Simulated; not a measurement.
## Tl_Zn in ZnS (F-43m), charge +1

One charge state (+1) of a substitutional impurity in ZnS (F-43m), run in a cell of 54 host atoms with 1 Zn taken out and 1 Tl put in.

Method: plane-wave PAW DFT, r2SCAN; relaxation and single points of a defect supercell at fixed charge in a uniform background.

## (1) The structure

The cell holds 54 atoms: 26 Zn, 27 S and 1 Tl. Cell: a = 11.435 Å, b = 11.435 Å, c = 11.435 Å, α = 60.0°, β = 60.0°, γ = 60.0°. It derives from ZnS (space group F-43m). Nearest the centre at fractional (0.667, 0.333, 0.667): Tl47 at 0.00 Å, S22 at 2.33 Å, S40 at 2.33 Å, S24 at 2.33 Å, S28 at 2.33 Å, Zn43 at 3.81 Å, Zn35 at 3.81 Å, Zn11 at 3.81 Å. The cell carries charge +1.

Screening for the image-charge correction: ε∞ = 6.09, ε0 = 9.21, computed on the host (DFPT, PBEsol, on the r2SCAN cell), and a cell off the functional's own equilibrium shifts the ionic part.

The cell's shortest repeat is 11.4 Å.

## (2) Relaxing the atoms, r2SCAN

Random displacements of about 0.05 Å break the site symmetry at the start, so that the relaxation can reach a distorted minimum if there is one. Forces are taken at one point at (¼, ¼, ¼). The cell holds 1 electron fewer than the neutral one, with a uniform background that keeps it neutral on the whole.

Input file qp1.relax/input.yaml:

```yaml
crystal:
  lattice:
    - [0.0, 8.08548368, 8.08548368]
    - [8.08548368, 0.0, 8.08548368]
    - [8.08548368, 8.08548368, 0.0]
  atoms:
    - { symbol: Zn, position: [0.0, 0.0, 0.0] }
    - { symbol: S, position: [0.25, 0.25, 0.25] }
    - { symbol: Zn, position: [0.0, 0.0, 0.33333333] }
    - { symbol: S, position: [0.25, 0.25, 0.58333333] }
    - { symbol: Zn, position: [0.0, 0.0, 0.66666667] }
    - { symbol: S, position: [0.25, 0.25, 0.91666667] }
    - { symbol: Zn, position: [0.0, 0.33333333, 0.0] }
    - { symbol: S, position: [0.25, 0.58333333, 0.25] }
    - { symbol: Zn, position: [0.0, 0.33333333, 0.33333333] }
    - { symbol: S, position: [0.25, 0.58333333, 0.58333333] }
    - { symbol: Zn, position: [0.0, 0.33333333, 0.66666667] }
    - { symbol: S, position: [0.25, 0.58333333, 0.91666667] }
    - { symbol: Zn, position: [0.0, 0.66666667, 0.0] }
    - { symbol: S, position: [0.25, 0.91666667, 0.25] }
    - { symbol: Zn, position: [0.0, 0.66666667, 0.33333333] }
    - { symbol: S, position: [0.25, 0.91666667, 0.58333333] }
    - { symbol: Zn, position: [0.0, 0.66666667, 0.66666667] }
    - { symbol: S, position: [0.25, 0.91666667, 0.91666667] }
    - { symbol: Zn, position: [0.33333333, 0.0, 0.0] }
    - { symbol: S, position: [0.58333333, 0.25, 0.25] }
    - { symbol: Zn, position: [0.33333333, 0.0, 0.33333333] }
    - { symbol: S, position: [0.58333333, 0.25, 0.58333333] }
    - { symbol: Zn, position: [0.33333333, 0.0, 0.66666667] }
    - { symbol: S, position: [0.58333333, 0.25, 0.91666667] }
    - { symbol: Zn, position: [0.33333333, 0.33333333, 0.0] }
    - { symbol: S, position: [0.58333333, 0.58333333, 0.25] }
    - { symbol: Zn, position: [0.33333333, 0.33333333, 0.33333333] }
    - { symbol: S, position: [0.58333333, 0.58333333, 0.58333333] }
    - { symbol: Zn, position: [0.33333333, 0.33333333, 0.66666667] }
    - { symbol: S, position: [0.58333333, 0.58333333, 0.91666667] }
    - { symbol: Zn, position: [0.33333333, 0.66666667, 0.0] }
    - { symbol: S, position: [0.58333333, 0.91666667, 0.25] }
    - { symbol: Zn, position: [0.33333333, 0.66666667, 0.33333333] }
    - { symbol: S, position: [0.58333333, 0.91666667, 0.58333333] }
    - { symbol: Zn, position: [0.33333333, 0.66666667, 0.66666667] }
    - { symbol: S, position: [0.58333333, 0.91666667, 0.91666667] }
    - { symbol: Zn, position: [0.66666667, 0.0, 0.0] }
    - { symbol: S, position: [0.91666667, 0.25, 0.25] }
    - { symbol: Zn, position: [0.66666667, 0.0, 0.33333333] }
    - { symbol: S, position: [0.91666667, 0.25, 0.58333333] }
    - { symbol: Zn, position: [0.66666667, 0.0, 0.66666667] }
    - { symbol: S, position: [0.91666667, 0.25, 0.91666667] }
    - { symbol: Zn, position: [0.66666667, 0.33333333, 0.0] }
    - { symbol: S, position: [0.91666667, 0.58333333, 0.25] }
    - { symbol: Zn, position: [0.66666667, 0.33333333, 0.33333333] }
    - { symbol: S, position: [0.91666667, 0.58333333, 0.58333333] }
    - { symbol: Tl, position: [0.66666667, 0.33333333, 0.66666667] }
    - { symbol: S, position: [0.91666667, 0.58333333, 0.91666667] }
    - { symbol: Zn, position: [0.66666667, 0.66666667, 0.0] }
    - { symbol: S, position: [0.91666667, 0.91666667, 0.25] }
    - { symbol: Zn, position: [0.66666667, 0.66666667, 0.33333333] }
    - { symbol: S, position: [0.91666667, 0.91666667, 0.58333333] }
    - { symbol: Zn, position: [0.66666667, 0.66666667, 0.66666667] }
    - { symbol: S, position: [0.91666667, 0.91666667, 0.91666667] }
  host:
    repeats: [3, 3, 3]
    atoms:
      - { symbol: Zn, position: [0.0, 0.0, 0.0] }
      - { symbol: S, position: [0.75, 0.75, 0.75] }
total_charge: 1
basis:
  ecutwfc: 500
  xc_grid: 2
hamiltonian:
  xc: r2scan
  pseudopotentials: { kind: paw, paw: { folder: soft_1 } }
kpoints:
  mp_grid: { grid: [1, 1, 1], shift: [0.25, 0.25, 0.25] }
scf:
  occupations: { method: fixed }
  max_iter: 60
output:
  forces: true
  charged_corrections:
    epsilon: 6.09
    static_epsilon: 9.21
    defect_position: [0.666667, 0.333333, 0.666667]
relax:
  f_tol: 0.02
  max_steps: 80
  random_displacement: { amplitude: 0.05, seed: 2330 }
checkpoint:
  write: "../qp1.relax.run"
  compress: false
  write_wavefunctions: true
  write_every: 100000
```

Command:

```sh
$ dft run input.yaml --threads 4 --pin off --max-ram 15073MiB --backend cpu --events-out ev --progress --plain --runs-dir out
```

Numbers of over 12 decimals in the logs are rounded to 6 here.

Log:

```text
[... repeated set-up lines and file paths are left out, and long positions are rounded to six places ...]
Engine: dft, aarch64-unknown-linux-gnu
Pseudopotentials: kind: paw
Pseudopotential: Zn, paw, valence charge 12, recommended cutoff 500 eV (meta_gga), soft_1/Zn.paw
Pseudopotential: S, paw, valence charge 6, recommended cutoff 500 eV (meta_gga), soft_1/S.paw
Pseudopotential: Tl, paw, valence charge 13, recommended cutoff 500 eV (meta_gga), soft_1/Tl.paw
Functional definition: r2SCAN
  parameter k0 = 0.174
  parameter k1 = 0.065
  parameter a1 = 4.9479
  exchange = r2scan_x(k0 = k0, k1 = k1, a1 = a1)
  correlation = r2scan_c
Crystal: 54 atoms, lattice volume = 1057.178 Å³
Basis set: ecut = 500 eV, 26813 PW (Γ), exchange–correlation on 180×180×180 points (8 copies of the dense FFT grid, shifted against one another)
Bands: 297, of which v1, the nominal top of the filled ones, is band 243 counted from 1 (242 counted from 0)
Symmetry: 1 space group operations
k-points: 1
Non-local potential: Zn, projectors of the file, l = 0: 2, l = 1: 2, l = 2: 3, l = 3: 1
Non-local potential: S, projectors of the file, l = 0: 2, l = 1: 2, l = 2: 1
Non-local potential: Tl, projectors of the file, l = 0: 2, l = 1: 2, l = 2: 2, l = 3: 1
PAW form: soft (Blöchl's): semilocal exchange-correlation on the pseudo side does not see the compensation charge
PAW frozen core: Zn, regenerated for the run's functional (the file was generated under x = pbe(κ = 0.804, μ = 0.219515), c = pbe(β = 0.066725))
PAW frozen core: S, regenerated for the run's functional (the file was generated under x = pbe(κ = 0.804, μ = 0.219515), c = pbe(β = 0.066725))
PAW frozen core: Tl, regenerated for the run's functional (the file was generated under x = pbe(κ = 0.804, μ = 0.219515), c = pbe(β = 0.066725))
PAW one-centre angular grid: Zn, 590 points (default); XC on 160 Gauss nodes
PAW one-centre angular grid: S, 302 points (default); XC on 160 Gauss nodes
PAW one-centre angular grid: Tl, 590 points (default); XC on 160 Gauss nodes
Initial density: superposition of atomic densities (chi_scale 0.1, normalization cell, long waves kept (reshape's long-wave potential 0.07 eV rms))
Initial wavefunctions: pseudopotential atomic-orbital guess
Functional: x = r2scan, c = r2scan; τ floored in thin density (d = 2e-4 eV/Å³)
SCF iter   1: F=—  HF=-122441.572849 eV  |F-HF|=—  |Δ(HF+E_count)|=         —  Δρ=6.03e-2  dr2=2.08e1  dr2_τ=4.40e-1  ethr=3.10e-3  ⟨swp⟩=5.0  Hψ=1084  notcnv=0  defer=51
preconditioner: auto → Resta (q_TF=auto, 2.397 Å⁻¹)  ε∞=5.3  [insulator: Δε(μ)=2.872 eV  Ē_g=12.136 eV  n_scr=258 (ndim 8)  ℏωp=25.2 eV  f_vac=0.000  ε∞_Penn≈5.3]
SCF iter   2: F=—  HF=-122438.437695 eV  |F-HF|=—  |Δ(HF+E_count)|=    3.14e0  Δρ=1.89e-2  dr2=3.22e0  dr2_τ=5.23e-2  ethr=3.10e-3  ⟨swp⟩=2.0  Hψ=538  notcnv=0  defer=50
SCF iter   3: F=—  HF=-122438.428580 eV  |F-HF|=—  |Δ(HF+E_count)|=   9.11e-3  Δρ=1.35e-2  dr2=1.40e0  dr2_τ=1.27e-2  ethr=6.63e-4  ⟨swp⟩=2.0  Hψ=541  notcnv=0  defer=51
SCF iter   4: F=—  HF=-122438.422898 eV  |F-HF|=—  |Δ(HF+E_count)|=   5.68e-3  Δρ=4.28e-3  dr2=1.20e-1  dr2_τ=1.29e-3  ethr=2.89e-4  ⟨swp⟩=2.0  Hψ=463  notcnv=0  defer=52
SCF iter   5: F=—  HF=-122438.449227 eV  |F-HF|=—  |Δ(HF+E_count)|=   2.63e-2  Δρ=1.27e-3  dr2=9.14e-3  dr2_τ=3.72e-4  ethr=2.47e-5  ⟨swp⟩=2.0  Hψ=569  notcnv=0  defer=52
SCF iter   6: F=—  HF=-122438.450329 eV  |F-HF|=—  |Δ(HF+E_count)|=   1.10e-3  Δρ=5.80e-4  dr2=2.03e-3  dr2_τ=2.03e-5  ethr=1.88e-6  ⟨swp⟩=2.0  Hψ=468  notcnv=0  defer=52
SCF iter   7: F=—  HF=-122438.450816 eV  |F-HF|=—  |Δ(HF+E_count)|=   4.87e-4  Δρ=3.31e-4  dr2=6.85e-4  dr2_τ=8.14e-6  ethr=4.19e-7  ⟨swp⟩=2.0  Hψ=461  notcnv=0  defer=52
SCF iter   8: F=—  HF=-122438.450593 eV  |F-HF|=—  |Δ(HF+E_count)|=   2.23e-4  Δρ=8.04e-5  dr2=2.88e-5  dr2_τ=7.09e-7  ethr=1.41e-7  ⟨swp⟩=2.0  Hψ=461  notcnv=0  defer=52
SCF iter   9: F=-122438.450617 eV  HF=-122438.450617 eV  |F-HF|=1.59e-7  |Δ(HF+E_count)|=   2.45e-5  Δρ=1.64e-5  dr2=2.00e-6  dr2_τ=1.38e-7  ethr=2.06e-9  ⟨swp⟩=5.0  Hψ=1188  notcnv=0
SCF 1 converged in 9 iterations: F = -122438.450617 eV  dr2 = 2.00e-6
  greatest PAW one-centre occupation: 0.984 electrons in one spin orbital (limit 2), on the Zn atom at site 40 (counted from 0), in its partial waves of l = 2
relax step   1: F+E_penalty+E_count = -122438.45061708 eV  Δ(F+E_penalty+E_count) = +0.000e0 eV  max|allowed force component| = 2.478e0 eV/Å  Δτ_max = 0.0000 Å  (9 SCF iters, dr2 threshold 1.00e-5 eV, accepted)
[... the SCF cycles and remarks between the steps are left out from here to the last step ...]
relax step   2: F+E_penalty+E_count = -122439.96212479 eV  Δ(F+E_penalty+E_count) = -1.512e0 eV  max|allowed force component| = 4.184e-1 eV/Å  Δτ_max = 0.1962 Å  (6 SCF iters, dr2 threshold 1.00e-4 eV, accepted)
relax step   3: F+E_penalty+E_count = -122440.18744119 eV  Δ(F+E_penalty+E_count) = -2.253e-1 eV  max|allowed force component| = 7.893e-2 eV/Å  Δτ_max = 0.0711 Å  (7 SCF iters, dr2 threshold 1.09e-5 eV, accepted)
relax step   4: F+E_penalty+E_count = -122440.19199902 eV  Δ(F+E_penalty+E_count) = -4.558e-3 eV  max|allowed force component| = 6.891e-2 eV/Å  Δτ_max = 0.0311 Å  (8 SCF iters, accepted)
relax step   5: F+E_penalty+E_count = -122440.19287427 eV  Δ(F+E_penalty+E_count) = -8.752e-4 eV  max|allowed force component| = 7.446e-2 eV/Å  Δτ_max = 0.0314 Å  (7 SCF iters, accepted)
relax step   6: F+E_penalty+E_count = -122440.19424857 eV  Δ(F+E_penalty+E_count) = -1.374e-3 eV  max|allowed force component| = 1.066e-2 eV/Å  Δτ_max = 0.0103 Å  (5 SCF iters, dr2 threshold 4.23e-6 eV, accepted)
iter 1 solved again at ethr=2.55e-10 eV; its pass at ethr=3.10e-3 eV (dr2=1.24e-6 eV) is discarded
SCF iter   1: F=—  HF=-122440.194249 eV  |F-HF|=—  |Δ(HF+E_count)|=         —  Δρ=9.64e-6  dr2=1.24e-6  dr2_τ=2.23e-8  ethr=2.55e-10  ⟨swp⟩=1.0  Hψ=753  notcnv=0  defer=52
SCF iter   2: F=—  HF=-122440.194249 eV  |F-HF|=—  |Δ(HF+E_count)|=   3.26e-8  Δρ=5.72e-6  dr2=5.35e-7  dr2_τ=5.52e-9  ethr=2.55e-10  ⟨swp⟩=2.0  Hψ=382  notcnv=0  defer=52
SCF iter   3: F=—  HF=-122440.194249 eV  |F-HF|=—  |Δ(HF+E_count)|=   1.38e-7  Δρ=4.58e-6  dr2=1.71e-7  dr2_τ=2.23e-9  ethr=1.10e-10  ⟨swp⟩=2.0  Hψ=491  notcnv=0  defer=52
SCF iter   4: F=-122440.194249 eV  HF=-122440.194249 eV  |F-HF|=1.15e-9  |Δ(HF+E_count)|=   1.34e-8  Δρ=8.70e-7  dr2=1.11e-8  dr2_τ=1.27e-10  ethr=2.06e-11  ⟨swp⟩=5.0  Hψ=1116  notcnv=0
SCF 7 converged in 4 iterations: F = -122440.194249 eV  dr2 = 1.11e-8
relax step   7: F+E_penalty+E_count = -122440.19424898 eV  Δ(F+E_penalty+E_count) = -4.071e-7 eV  max|allowed force component| = 1.067e-2 eV/Å  Δτ_max = 0.0000 Å  (4 SCF iters, accepted)
NSCF: frozen V_eff on 1 k-points
the band table was solved once a step of the walk had ended and its energy, with any forces and stress, was formed, with the checks that follow a solve (1331 applications of the Hamiltonian). They found nothing against the state; [...]
iter 1 solved again at ethr=2.28e-12 eV; its pass at ethr=3.10e-3 eV (dr2=1.11e-8 eV) is discarded
SCF iter   1: F=—  HF=-122440.194249 eV  |F-HF|=—  |Δ(HF+E_count)|=         —  Δρ=8.70e-7  dr2=1.11e-8  dr2_τ=1.27e-10  ethr=2.28e-12  ⟨swp⟩=2.0  Hψ=1065  notcnv=0
SCF iter   2: F=-122440.194249 eV  HF=-122440.194249 eV  |F-HF|=1.02e-10  |Δ(HF+E_count)|=  3.64e-10  Δρ=5.51e-7  dr2=5.10e-9  dr2_τ=3.77e-11  ethr=2.28e-12  ⟨swp⟩=3.0  Hψ=728  notcnv=0
SCF 8 converged in 2 iterations: F = -122440.194249 eV  dr2 = 5.10e-9
NSCF: frozen V_eff on 1 k-points
the band table was solved once a step of the walk had ended and its energy, with any forces and stress, was formed, with the checks that follow a solve (902 applications of the Hamiltonian). They found nothing against the state; [...]
SCF converged after 2 iterations
Free energy (F): -122440.194249 eV
Harris-Foulkes:  -122440.194249 eV  (|F-HF|=1.02e-10)
Internal energy: -122440.194249 eV  (E = F + TS)
E sigma→0 (E₀):  -122440.194249 eV
Fermi energy:    5.738401 eV
--- Per-component energies (eV) ---
  E_band       = -3.480328
  E_kinetic    = 6926.574835
  E_local      = -60008.577242  (includes V_loc(G=0)·N_el)
  E_nonlocal   = 22728.156784
  E_hartree    = 22948.425023
  E_xc         = -4251.999339
  E_vxc        = -3863.914373  (∫ρ·V_xc dr)
  E_paw        = -76702.930720  (= ΣΔE_a)
  E_vpaw       = -11872.538736  (= ΣTr[D̂ρ^β])
  E_aug_tail   = 0.001809  (compensation charges beyond the density's cutoff)
  E_vtau       = 189.967059  (kinetic-family band-sum trace: ∫τ·v_τ [+ j·A + Jᵃ·Aᵃ] dr)
  E_ewald      = -34073.173212
  E_core_change = -6.672186  (= ΣΔE_core)
  E_smearing   = -0.000000  (= −TS)
  E_closure    = -0.000000  (closes the sum)
  E_deformation_potential = 12.126399  (in the stress; not in F)
  Σ components = -122440.194249   (vs F -122440.194249, Δ=0.00e0)
--- Forces (eV/Å), atoms counted from 1 ---
  atom   1  Zn     0.00048129    -0.00216219     0.00127588
  atom   2  S     -0.00001479     0.00182000     0.00194821
  [... 8 atoms left out ...]
  atom  11  Zn    -0.00072125    -0.00009304     0.00039172
  [... 10 atoms left out ...]
  atom  22  S      0.01069773     0.00259318     0.00926090
  [... 1 atom left out ...]
  atom  24  S      0.00582878     0.00022124    -0.00530669
  atom  25  Zn     0.00067173     0.00417050     0.00195053
  [... 2 atoms left out ...]
  atom  28  S     -0.00294688    -0.00346304    -0.00318881
  [... 6 atoms left out ...]
  atom  35  Zn    -0.00115966     0.00339487     0.00277757
  [... 4 atoms left out ...]
  atom  40  S     -0.00646998    -0.00038245     0.00785190
  [... 2 atoms left out ...]
  atom  43  Zn    -0.00027479     0.00034807     0.00041123
  [... 3 atoms left out ...]
  atom  47  Tl    -0.00289582    -0.00563665    -0.00566374
  [... 5 atoms left out ...]
  atom  53  Zn     0.00055822     0.00182766     0.00148257
  [... 1 atom left out ...]
  max |Σ_I F_I| component: 1.33e-3 eV/Å
--- Charged-cell corrections in eV (Makov–Payne, q = +1.000 e, ε = 9.210) ---
  F (periodic)     = -122440.194249  (uncorrected; the corrections below are reported, never added to it)
  E_corr1          = +0.221642  (monopole, q²α_M/2εL)
  F Makov-Payne    = -122439.972607  (F + E_corr1; no measured alignment; for a localised charge, not one spread in a band: unchecked)
  no potential alignment in this run, which stands beside a crystal: run the host's input off dft write-host-input, and read the two finished runs by dft place-levels (neither reads a slab, a wire or a sheet, whose cell leaves a vacuum)
--- Band table (eV) ---
  k-point 0: bands = ["-7.9837", "-7.7152", "-7.6257", "-7.6252", [... 289 left out ...] "12.8907", "13.0411", "13.0904", "13.0907"]
--- Relaxed structure (7 steps of the walk, 7 accepted, 0 SCFs on fresh bases) ---
  F+E_penalty+E_count = -122440.19424898 eV   max|allowed force component| = 1.067e-2 eV/Å
  atoms:
    - { symbol: Zn, position: [0.000960, -0.000849, 0.000352] }
    - { symbol: S, position: [0.251058, 0.249147, 0.250400] }
    [... 8 atoms left out ...]
    - { symbol: Zn, position: [0.002779, 0.335809, 0.669120] }
    [... 10 atoms left out ...]
    - { symbol: S, position: [0.575769, 0.241757, 0.575224] }
    [... 1 atom left out ...]
    - { symbol: S, position: [0.578860, 0.244824, 0.933690] }
    - { symbol: Zn, position: [0.326395, 0.335219, 0.002994] }
    [... 2 atoms left out ...]
    - { symbol: S, position: [0.578766, 0.600439, 0.578199] }
    [... 6 atoms left out ...]
    - { symbol: Zn, position: [0.326290, 0.669664, 0.668572] }
    [... 4 atoms left out ...]
    - { symbol: S, position: [0.934376, 0.244836, 0.578189] }
    [... 2 atoms left out ...]
    - { symbol: Zn, position: [0.669732, 0.335809, 0.002135] }
    [... 3 atoms left out ...]
    - { symbol: Tl, position: [0.665142, 0.331135, 0.664405] }
    [... 5 atoms left out ...]
    - { symbol: Zn, position: [0.669762, 0.668748, 0.669136] }
    [... 1 atom left out ...]
```

Wall time 3.6 min (4 threads of Arm Neoverse V1, shared host); peak memory 2.9 GiB; 14 min of CPU time.

The steps of the relaxation:

```
step  energy less that of the first step (eV)  largest force component (eV/Å)
   1                                   0.0000                          2.4778
   2                                  -1.5115                          0.4184
   3                                  -1.7368                          0.0789
   4                                  -1.7414                          0.0689
   5                                  -1.7423                          0.0745
   6                                  -1.7436                          0.0107
   7                                  -1.7436                          0.0107
```

The atoms that moved most (Å, from the sites as typed, ahead of the random displacement, the mean shift of all atoms taken out):

```
atom      dx      dy      dz  length
 S22  -0.128  -0.128  -0.129   0.222
 S28   0.101  -0.080   0.100   0.163
 S40  -0.079   0.101   0.100   0.163
 S24   0.100   0.100  -0.079   0.162
Zn29   0.036  -0.061  -0.062   0.095
Zn41  -0.062   0.036  -0.062   0.094
Zn45  -0.061  -0.061   0.036   0.093
Zn11   0.044   0.041   0.041   0.073
```

The largest force component ends at 0.0107 eV/Å, within the tolerance of 0.02 eV/Å. The energy fell by 1.74 eV, counted from the randomly displaced start.

Neighbours of Tl47 at the end:

```
atom  distance (Å)
 S22         2.501
 S40         2.515
 S24         2.515
 S28         2.515
Zn45         3.853
Zn41         3.855
Zn29         3.855
Zn51         3.872
 Zn5         3.873
 Zn9         3.873
Zn25         3.873
Zn35         3.873
Zn37         3.873
Zn53         3.915
Zn11         3.915
Zn43         3.915
```

(Continued in part 2 of 2.)

[Logs are printed without paths, hosts, clocks, repeated set-up lines and the standing remarks that a program may print on its own settings, such as how far it seeks lower states.]

[Hosts, paths, dates, database ids (printed as entryN), source tags and the programs' standing remarks are cut or masked in the printed files.]

[A defect's name tells the site on which it was built; relaxed atoms can leave that site.]

[For some hosts the program warned that the k-mesh of the response run may be too coarse for force constants and the static dielectric constant; such warnings are not shown here.]
